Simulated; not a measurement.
# La3In (Pm-3m): phonon-mediated transition temperature

Wanted: λ, ω_log and Tc of La3In (Pm-3m). The cell shown first is a relaxed one, from steps not shown here.

Main program and level: unnamed code; DFT PBEsol, scalar-relativistic, plane waves, PAW.

**What experiment says.**

“Interstitial anionic electrons involved superconductivity and T-linear resistivity behavior in electride La3In” (2024, arxiv:2410.10443) reports for La3In, by magnetic susceptibility (La-flux-grown single crystal): superconducting transition temperature (onset Tc from magnetic susceptibility at 1 mT) 9.4 K.

### 1. The cell after earlier relaxation steps

The structure is cubic, space group Pm-3m (No. 221). The conventional cell has a = 4.964 Å, b = 4.964 Å, c = 4.964 Å, α = 90.00°, β = 90.00°, γ = 90.00°. La has 8 La at 3.51 Å and 4 In at 3.51 Å nearest. In has 12 La at 3.51 Å nearest. Farther neighbours are not listed.

### 2. Coupling and resistivity: q 2×2×2, k 6×6×6, scattering 8×8×8

The run that gives the couplings also evaluates McMillan's and Allen and Dynes's formulas and, where asked, the Eliashberg equations, over a range of μ*.

input.yaml reads:

```yaml
crystal:
  lattice:
    - [4.9643697592, 0.0, 0.0]
    - [0.0, 4.9643697592, 0.0]
    - [0.0, 0.0, 4.9643697592]
  atoms:
    - { symbol: La, position: [0.0, 0.5, 0.5] }
    - { symbol: La, position: [0.5, 0.0, 0.5] }
    - { symbol: La, position: [0.5, 0.5, 0.0] }
    - { symbol: In, position: [0.0, 0.0, 0.0] }
kpoints:
  mp_grid: { grid: [6, 6, 6] }
hamiltonian:
  xc: pbesol
scf:
  occupations: { method: methfessel_paxton, width: 0.2 }
output:
  eigenvalues: true
phonons:
  method: dfpt
  qmesh: [2, 2, 2]
  temperatures: { t_max: 1000, t_step: 50 }
  qpath:
    path:
      - [[0.0, 0.0, 0.0], [0.0, 0.5, 0.0], [0.5, 0.5, 0.0], [0.0, 0.0, 0.0], [0.5, 0.5, 0.5], [0.0, 0.5, 0.0]]
      - [[0.5, 0.5, 0.5], [0.5, 0.5, 0.0]]
    npoints: 10
  electrical_resistivity:
    mesh: [8, 8, 8]
    temperatures: [20.0, 50.0, 80.0, 100.0, 150.0, 200.0, 273.0, 300.0, 400.0, 500.0, 600.0, 800.0]
  superconductivity: { mesh: [8, 8, 8] }
```

Command:

```bash
$ dft run input.yaml --threads 8 --pin off --max-ram 16384MiB --backend cpu --events-out ev --progress --plain --runs-dir out
```

Numbers of over 12 decimals in the logs are rounded to 6 here.

The program printed:

```text
Engine: dft, aarch64-unknown-linux-gnu
Pseudopotentials: kind: paw
Pseudopotential: La, paw, valence charge 11, recommended cutoff 420 eV (normal), La.paw
Pseudopotential: In, paw, valence charge 13, recommended cutoff 420 eV (normal), In.paw
Functional definition: PBEsol
  exchange = pbesol_x
  correlation = pbesol_c
Crystal: 4 atoms, lattice volume = 122.347 Å³
Basis set: ecut = 420 eV, 2373 PW (Γ), exchange–correlation on 72×72×72 points (8 copies of the dense FFT grid, shifted against one another)
Bands: 28, of which v1, the nominal top of the filled ones, is band 23 counted from 1 (22 counted from 0)
Symmetry: 48 space group operations
k-points: 20 of 216
Non-local potential: La, projectors of the file, l = 0: 3, l = 1: 2, l = 2: 2, l = 3: 3
Non-local potential: In, projectors of the file, l = 0: 2, l = 1: 2, l = 2: 2, l = 3: 2
PAW form: soft (Blöchl's): semilocal exchange-correlation on the pseudo side does not see the compensation charge
PAW frozen core: La, regenerated for the run's functional, and the local potential with it (the file was generated under x = pbe(κ = 0.804, μ = 0.219515), c = pbe(β = 0.066725))
PAW frozen core: In, regenerated for the run's functional, and the local potential with it (the file was generated under x = pbe(κ = 0.804, μ = 0.219515), c = pbe(β = 0.066725))
PAW one-centre angular grid: La, 590 points (default); XC on 64 Gauss nodes
PAW one-centre angular grid: In, 590 points (default); XC on 64 Gauss nodes
Initial density: superposition of atomic densities (neutral atoms: chi_scale 0, normalization atom), corrected by the library's trained network
Initial wavefunctions: pseudopotential atomic-orbital guess
Functional: x = pbesol(κ = 0.804, μ = 0.123457), c = pbesol(β = 0.046)
SCF iter   1: F=—  HF=-24010.561351 eV  |F-HF|=—  |Δ(HF+E_count)|=         —  Δρ=4.86e-3  dr2=6.41e-2  ethr=1.77e-3  ⟨swp⟩=5.0  Hψ=5135  notcnv=0
automatic band count: the SCF goes on with 33 bands, as 28 were too few: they end inside the smearing window of the response
preconditioner: auto → Kerker (q_TF=auto, 2.318 Å⁻¹)  [metal: Δε(μ)=0.117 eV  Ē_g=12.545 eV  σ=0.200 eV  W_gap=0.46  n_scr=26 (ndim 8)  ℏωp=21.2 eV  f_vac=0.000  D(μ)=5.65/eV (n_scr^D=56)]
SCF iter   2: F=—  HF=-24010.550982 eV  |F-HF|=—  |Δ(HF+E_count)|=   1.04e-2  S|Δr|=    0.00e0  Δρ=3.03e-3  dr2=2.72e-2  ethr=1.39e-4  ⟨swp⟩=1.0  Hψ=820  notcnv=0
SCF iter   3: F=—  HF=-24010.544256 eV  |F-HF|=—  |Δ(HF+E_count)|=   6.73e-3  S|Δr|=    0.00e0  Δρ=5.16e-4  dr2=2.87e-4  ethr=5.91e-5  ⟨swp⟩=2.2  Hψ=904  notcnv=0
SCF iter   4: F=—  HF=-24010.544197 eV  |F-HF|=—  |Δ(HF+E_count)|=   5.95e-5  S|Δr|=    0.00e0  Δρ=1.31e-4  dr2=2.66e-5  ethr=6.24e-7  ⟨swp⟩=2.0  Hψ=937  notcnv=0
SCF iter   5: F=—  HF=-24010.544197 eV  |F-HF|=—  |Δ(HF+E_count)|=   1.42e-7  S|Δr|=    0.00e0  Δρ=3.35e-5  dr2=1.17e-6  ethr=5.79e-8  ⟨swp⟩=2.5  Hψ=919  notcnv=0
SCF iter   6: F=—  HF=-24010.544195 eV  |F-HF|=—  |Δ(HF+E_count)|=   1.33e-6  S|Δr|=    0.00e0  Δρ=5.80e-6  dr2=4.28e-8  ethr=2.54e-9  ⟨swp⟩=2.2  Hψ=899  notcnv=0
SCF iter   7: F=—  HF=-24010.544195 eV  |F-HF|=—  |Δ(HF+E_count)|=   6.56e-9  S|Δr|=    0.00e0  Δρ=1.76e-6  dr2=2.44e-9  ethr=9.29e-11  ⟨swp⟩=2.2  Hψ=993  notcnv=0
SCF iter   8: F=—  HF=-24010.544195 eV  |F-HF|=—  |Δ(HF+E_count)|=  4.15e-10  S|Δr|=    0.00e0  Δρ=4.44e-7  dr2=1.89e-10  ethr=5.30e-12  ⟨swp⟩=2.7  Hψ=1120  notcnv=0
SCF iter   9: F=-24010.544195 eV  HF=-24010.544195 eV  |F-HF|=3.64e-12  |Δ(HF+E_count)|=  2.55e-11  S|Δr|=    0.00e0  Δρ=8.63e-8  dr2=7.66e-12  ethr=1.00e-12  ⟨swp⟩=13.7  Hψ=4390  notcnv=0
SCF 1 converged in 9 iterations: F = -24010.544195 eV  dr2 = 7.66e-12
  greatest PAW one-centre occupation: 0.979 electrons in one spin orbital (limit 2), on the In atom at site 3 (counted from 0), in its partial waves of l = 2
Initial density: read from a saved state, or passed on in memory by an earlier SCF of this step, an earlier step, the calling program or the single point that the run made first
iter 1 solved again at ethr=8.83e-8 eV; its pass at ethr=3.10e-3 eV (dr2=4.06e-5 eV) is discarded
[...]
eigensolver tolerance schedule: the retry pair's looser diagonalisation over-reported the residual by 269867.92 of it (diagonalisation noise at an unbounded share of the residual, at the tolerance the schedule requests for it); recorded, not acted on — ethr = c·dr2/N_el stays at c = 1.0e-1
preconditioner: auto → Kerker (q_TF=auto, 2.318 Å⁻¹)  [metal: Δε(μ)=0.080 eV  Ē_g=12.099 eV  σ=0.200 eV  W_gap=0.31  n_scr=26 (ndim 8)  ℏωp=21.2 eV  f_vac=0.000  D(μ)=5.67/eV (n_scr^D=56)]
[...]
SCF iter   3: F=-24010.544195 eV  HF=-24010.544195 eV  |F-HF|=7.28e-12  |Δ(HF+E_count)|=  1.82e-11  S|Δr|=    0.00e0  Δρ=6.17e-8  dr2=6.51e-12  ethr=1.00e-12  ⟨swp⟩=3.1  Hψ=1253  notcnv=0
SCF 2 converged in 3 iterations: F = -24010.544195 eV  dr2 = 6.51e-12
phonons: the bands overlap, so this run is a metal and interpolates without the dipole-dipole term. If the crystal is really an insulator or semiconductor, its LO-TO splitting is missing
NSCF: frozen V_eff on 20 k-points
[...]
Hall coefficient in a weak field at 200 K (a third of the trace): -6.301e-11 m³/C (how far it moves between the two finest meshes is not known); by each state's relaxation time: -6.073e-11 m³/C; by a constant relaxation time: -4.061e-11 m³/C
  mean free path at 273 K (of a tensor a third of its trace): 1.03 nm by what each carries, 0.780 by the Fermi surface alone
  Hall coefficient in a weak field at 273 K (a third of the trace): -7.063e-11 m³/C (how far it moves between the two finest meshes is not known); by each state's relaxation time: -6.895e-11 m³/C; by a constant relaxation time: -4.208e-11 m³/C
  mean free path at 300 K (of a tensor a third of its trace): 0.955 nm by what each carries, 0.716 by the Fermi surface alone
  Hall coefficient in a weak field at 300 K (a third of the trace): -7.379e-11 m³/C (how far it moves between the two finest meshes is not known); by each state's relaxation time: -7.235e-11 m³/C; by a constant relaxation time: -4.226e-11 m³/C
  mean free path at 400 K (of a tensor a third of its trace): 0.771 nm by what each carries, 0.552 by the Fermi surface alone
  Hall coefficient in a weak field at 400 K (a third of the trace): -8.574e-11 m³/C (how far it moves between the two finest meshes is not known); by each state's relaxation time: -8.514e-11 m³/C; by a constant relaxation time: -4.180e-11 m³/C
  mean free path at 500 K (of a tensor a third of its trace): 0.663 nm by what each carries, 0.454 by the Fermi surface alone
  Hall coefficient in a weak field at 500 K (a third of the trace): -9.560e-11 m³/C (how far it moves between the two finest meshes is not known); by each state's relaxation time: -9.572e-11 m³/C; by a constant relaxation time: -4.020e-11 m³/C
  mean free path at 600 K (of a tensor a third of its trace): 0.590 nm by what each carries, 0.388 by the Fermi surface alone
  Hall coefficient in a weak field at 600 K (a third of the trace): -1.012e-10 m³/C (how far it moves between the two finest meshes is not known); by each state's relaxation time: -1.019e-10 m³/C; by a constant relaxation time: -3.779e-11 m³/C
  mean free path at 800 K (of a tensor a third of its trace): 0.492 nm by what each carries, 0.305 by the Fermi surface alone
  Hall coefficient in a weak field at 800 K (a third of the trace): -1.010e-10 m³/C (how far it moves between the two finest meshes is not known); by each state's relaxation time: -1.022e-10 m³/C; by a constant relaxation time: -3.145e-11 m³/C
  the resistivity times a path that all electrons share, by the Fermi surface of the deck's mesh alone (a third of the trace): 1.004e-15 Ω·m²
  not converged in the mesh (λ; λ_tr; the resistivity at 20 K by 12.91 %; the resistivity at 50 K by 11.98 %; the resistivity at 80 K by 11.58 %; the resistivity at 100 K by 11.13 %; the resistivity at 150 K by 9.33 %; the resistivity at 200 K by 7.14 %; the resistivity at 273 K by 4.08 %; the resistivity at 300 K by 3.38 %): between neighbouring meshes, the two finest first, λ moves by 7.34 %, λ_tr by 4.39 % and the resistivity by up to 12.91 %; an estimate, no bound, puts it up to 7.5e-7 % above the Boltzmann equation's exact value after up to 4 iterations (at most 30 are made, fewer where the estimate is under 1.0e-6 % of each spin channel's own resistivity)
  vibrations of 8 cells: unjudged by the run; compare a larger repeat
  the changes of the potential over all sites missed a rigid shift's by 0.00 % (the site terms' by 0.04 %)
  at the force constants' own smearing the fine mesh and the k-points of their solves give squared frequencies that differ by 47.2 % of the larger at the most, at (0, -0.5, -0.5)
--- Superconductivity: potentials and phonons of a 2×2×2 supercell ---
           mesh         λ    ħω_log (meV)  μ* declared at (meV)
          8×8×8    2.8021           5.694                6.674
          4×4×4    2.5965           5.803                6.749
  λ by the species' shares of the modes' patterns: La 2.5453, In 0.2569
  with the Fermi level up to 13.3 meV (the hardest mode) off, states and modes as they are: density of states 3.4774 to 3.8334 /eV of one spin and cell, λ 2.5911 to 2.9016
  transition temperature on the deck's mesh (K), isotropic and anisotropic, restricted to the Fermi surface (FSR) and over the full bandwidth (FBW), and the last with the density of states resolved in a narrower window:
        μ*   McMillan   Allen–Dynes      iso. FSR      iso. FBW    aniso. FSR    aniso. FBW  narrow window
      0.08     11.913        15.618        15.792        15.567        15.855        15.586         15.712
      0.10     11.525        14.829        14.960        14.757        15.026        14.781         14.892
      0.12     11.133        14.085        14.147        13.964        14.216        13.993         14.091
      0.13     10.935        13.728        13.747        13.574        13.819        13.605         13.697
      0.14     10.737        13.379        13.353        13.188        13.426        13.222         13.309
      0.16     10.338        12.705        12.580        12.431        12.658        12.470         12.547
      0.20      9.532        11.437        11.102        10.976        11.187        11.026         11.089
  isotope coefficients −∂ln Tc/∂ln M under μ* = 0.13, the force constants as they are, of the isotropic transitions restricted to the Fermi surface and over the full bandwidth: La 0.454 and 0.449, In 0.021 and 0.021
  gaps at the Fermi level over the full bandwidth under μ* = 0.1, 3.695 K: 2.422 to 3.471 meV
  gaps at the Fermi level over the full bandwidth under μ* = 0.13, 3.401 K: 2.144 to 3.178 meV
  gaps at the Fermi level over the full bandwidth under μ* = 0.16, 3.117 K: 1.879 to 2.894 meV
  not converged in the mesh (λ): between neighbouring meshes, the two finest first, λ moves by 7.34 % and the anisotropic transition temperature over the full bandwidth at μ* = 0.13 by 3.56 %; converged means that the two finest part by at most 2.00 % and 5.00 %
  vibrations of 8 cells: unjudged by the run; compare a larger repeat
  the changes of the potential over all sites missed a rigid shift's by 0.00 % (the site terms' by 0.04 %)
  at the force constants' own smearing the fine mesh and the k-points of their solves give squared frequencies that differ by 47.2 % of the larger at the most, at (0, -0.5, -0.5)
[key lines of the parts left out:]
SCF converged after 9 iterations
Free energy (F): -24010.544195 eV
Fermi energy:    12.139651 eV
```

The job ended after 3.7 min (8 threads of Arm Neoverse V2, shared host; peak memory 7 GiB).

The column dr2 measures how far the density is from self-consistency, as an energy; F and HF (Harris–Foulkes) agree once it is small.

Numbers from this step:

```yaml
volume_per_atom: 30.59 Å³
metallic_on_mesh: yes
gap_on_the_k_mesh: 0 eV
zero_point_energy: 0.05284 eV/cell
share_of_imaginary_modes_in_the_plain_interpolation_between_solved_wavevectors: 0
highest_frequency_solved_or_plainly_interpolated: 107.2 cm⁻¹
debye_temperature_second_moment: 138 K
resistivity_at_300_k: 140.4 μΩ cm
coupling_constant_lambda: 2.802
density_of_states_at_the_fermi_level: 3.716 states/eV a spin and cell
log_mean_phonon_energy_omega_log: 5.694 meV
transport_coupling_constant_lambda_tr: 2.572, 2.572, 2.572 (xx, yy, zz)
drude_plasma_energy: 4.389, 4.389, 4.389 eV (xx, yy, zz)
resistivity_times_mean_free_path: 10.04, 10.04, 10.04 × 10⁻¹⁶ Ω m² (xx, yy, zz)
second_moment_phonon_energy_omega: 6.674 meV
```

Transition temperatures:

```tsv
μ*	McMillan Tc (K)	Allen–Dynes Tc (K)	isotropic Fermi-surface Tc (K)	isotropic full bandwidth Tc (K)	anisotropic Fermi-surface Tc (K)	anisotropic full bandwidth Tc (K)	anisotropic narrow window Tc (K)
0.08	11.9	15.6	15.8	15.6	15.9	15.6	15.7
0.1	11.5	14.8	15	14.8	15	14.8	14.9
0.12	11.1	14.1	14.1	14	14.2	14	14.1
0.13	10.9	13.7	13.7	13.6	13.8	13.6	13.7
0.14	10.7	13.4	13.4	13.2	13.4	13.2	13.3
0.16	10.3	12.7	12.6	12.4	12.7	12.5	12.5
0.2	9.53	11.4	11.1	11	11.2	11	11.1
```

The Eliashberg function α²F has structure finer than the step of the table below, so its rows give means over 0.5 meV, whole bins alone (the curve runs from 0.052 to 13.2 meV). Peaks (meV: height): α²F 3.48: 3.35, 6.39: 1.94, 8.47: 1.73, 9.61: 0.962, 12.94: 1.16; α²F tr 3.48: 2.95, 6.39: 1.76, 7.95: 1.51, 9.61: 0.860, 12.94: 1.06.

Table of Eliashberg function α²F by phonon energy; means over each step:

```tsv
phonon energy (meV)	α²F	α²F tr
1.0	2.3e-4	1.5e-4
1.5	0.00113	6.6e-4
2.0	0.00787	0.00506
2.5	0.0212	0.0156
3.0	0.197	0.152
3.5	2.31	2.02
4.0	0.971	0.859
4.5	0.375	0.327
5.0	0.426	0.409
5.5	0.487	0.455
6.0	1.28	1.17
6.5	1.73	1.62
7.0	1.26	1.27
7.5	1.07	0.977
8.0	1.26	1.26
8.5	1.49	1.32
9.0	0.914	0.826
9.5	0.748	0.675
10.0	0.785	0.713
10.5	0.511	0.483
11.0	0.126	0.144
11.5	0.0715	0.0870
12.0	0.128	0.176
12.5	0.558	0.649
```

The Eliashberg function α²F has structure finer than the step of the table below, so its rows give means over 0.5 meV, whole bins alone (the curve runs from 0.052 to 13.2 meV). Peaks (meV: height): α²F 3.48: 3.35, 6.39: 1.94, 8.47: 1.73, 9.61: 0.962, 12.94: 1.16; La 3.48: 3.30, 6.29: 1.73, 8.47: 1.58, 9.61: 0.791; In 6.81: 0.232, 8.05: 0.192, 9.61: 0.170, 12.94: 0.741.

The Eliashberg function α²F by phonon energy; means over each step:

```tsv
phonon energy (meV)	α²F	La	In
1.0	2.3e-4	1.9e-4	4.2e-5
1.5	0.00113	8.9e-4	2.4e-4
2.0	0.00787	0.00635	0.00155
2.5	0.0212	0.0177	0.00352
3.0	0.197	0.184	0.0132
3.5	2.31	2.27	0.0377
4.0	0.971	0.952	0.0184
4.5	0.375	0.361	0.0139
5.0	0.426	0.410	0.0156
5.5	0.487	0.461	0.0259
6.0	1.28	1.18	0.102
6.5	1.73	1.52	0.209
7.0	1.26	1.10	0.163
7.5	1.07	0.930	0.137
8.0	1.26	1.10	0.157
8.5	1.49	1.36	0.130
9.0	0.914	0.856	0.0587
9.5	0.748	0.631	0.117
10.0	0.785	0.700	0.0852
10.5	0.511	0.491	0.0201
11.0	0.126	0.123	0.00327
11.5	0.0715	0.0677	0.00385
12.0	0.128	0.0622	0.0655
12.5	0.558	0.170	0.388
```

Anisotropic full-bandwidth solution, weighted at the Fermi level. Gaps:

```tsv
mu*	T (K)	mean gap (meV)	5 % (meV)	95 % (meV)	mean Z
0.1	3.7	3.2	2.82	3.4	3.2
0.1	7.39	3.07	2.72	3.26	3.22
0.1	11.1	2.52	2.25	2.67	3.38
0.1	13.3	1.72	1.55	1.81	3.57
0.13	3.4	2.9	2.54	3.1	3.25
0.13	6.8	2.79	2.44	2.98	3.26
0.13	10.2	2.29	2.03	2.44	3.41
0.13	12.2	1.57	1.39	1.66	3.58
0.16	3.12	2.62	2.26	2.81	3.31
0.16	6.23	2.52	2.18	2.7	3.31
0.16	9.35	2.08	1.81	2.22	3.44
0.16	11.2	1.42	1.25	1.51	3.59
```

dTc/da2F against phonon energy:

```tsv
phonon energy (meV)	dTc/da2F (K/meV)
2.0	-
2.5	0.796
3.0	0.925
3.5	1.03
4.0	1.13
4.5	1.21
5.0	1.27
5.5	1.31
6.0	1.35
6.5	1.38
7.0	1.39
7.5	1.4
8.0	1.41
8.5	1.41
9.0	1.4
9.5	1.39
10.0	1.38
10.5	1.36
11.0	1.35
11.5	1.33
12.0	1.31
12.5	1.29
13.0	1.27
```

Table of share of the Fermi-level states by lambda of a state:

```tsv
lambda of a state	share of the Fermi-level states
1.48	6.0e-4
1.59	0.002
1.70	3.0e-4
1.81	0.0046
1.92	0.0475
2.02	0.0205
2.13	0
2.24	0
2.35	0.0915
2.46	0.0443
2.57	0.169
2.68	0.0582
2.79	0.0699
2.90	0.103
3.01	0.0018
3.12	0.152
3.23	0.172
3.34	0.0428
3.45	0.0116
3.56	0
3.67	0
3.78	0
3.89	0
4.00	0.0077
```

### 3. Summary of results

- meshes: q 2×2×2, k 6×6×6, scattering 8×8×8
- coupling constant λ: 2.80
- log mean phonon energy ħω_log: 5.69 meV
- Allen–Dynes Tc at μ* = 0.1: 14.8 K
- Allen–Dynes Tc at μ* = 0.13: 13.7 K
- anisotropic Eliashberg Tc at μ* = 0.1: 14.8 K
- anisotropic Eliashberg Tc at μ* = 0.13: 13.6 K

In the last run (PBEsol, q 2×2×2, k 6×6×6, scattering 8×8×8), with λ = 2.8 and ħω_log = 5.69 meV, Tc at μ* = 0.13 is 11 K by McMillan's formula, 14 K by Allen and Dynes's and 14 K by the anisotropic Eliashberg equations. Raising μ* from 0.10 to 0.16 lowers the Allen–Dynes value from 15 to 13 K. The mean gap at a quarter of Tc gives 2Δ/k_B Tc = 4.95, against 3.53 in weak-coupling theory. By the run's own test λ is not converged in the fine mesh: it moves by 7 % between the two finest. The run's transport test calls it not converged in the mesh; ρ(300 K) moves by 3 % in the component that moves most. μ* is a typed number, phonons are harmonic, and spin fluctuations are left out; at μ* = 0.13 McMillan's formula turns 1 % in λ into about 0.51 % in Tc.

Calculation against experiment:

| quantity | measured | Allen–Dynes, PBEsol, q 2×2×2, fine 8×8×8 | Eliashberg, PBEsol, q 2×2×2, fine 8×8×8 |
| --- | --- | --- | --- |
| superconducting transition temperature (μ* = 0.13) (kelvin) | 9.4 | 13.70 (+45.7 %) | 13.60 (+44.7 %) |

Measured values from arxiv:2410.10443 (2024).

How well it matches: For the superconducting transition temperature, of the levels listed nearest comes Eliashberg, PBEsol, q 2×2×2, fine 8×8×8 (+44.7 %, a clear miss) and farthest Allen–Dynes, PBEsol, q 2×2×2, fine 8×8×8 (+45.7 %, a clear miss). Limits of convergence are named above.

[Logs are printed without paths, hosts, clocks, repeated set-up lines and the standing remarks that a program may print on its own settings, such as how far it seeks lower states.]

[Hosts, paths, dates, database ids (printed as entryN), source tags and the programs' standing remarks are cut or masked in the printed files.]
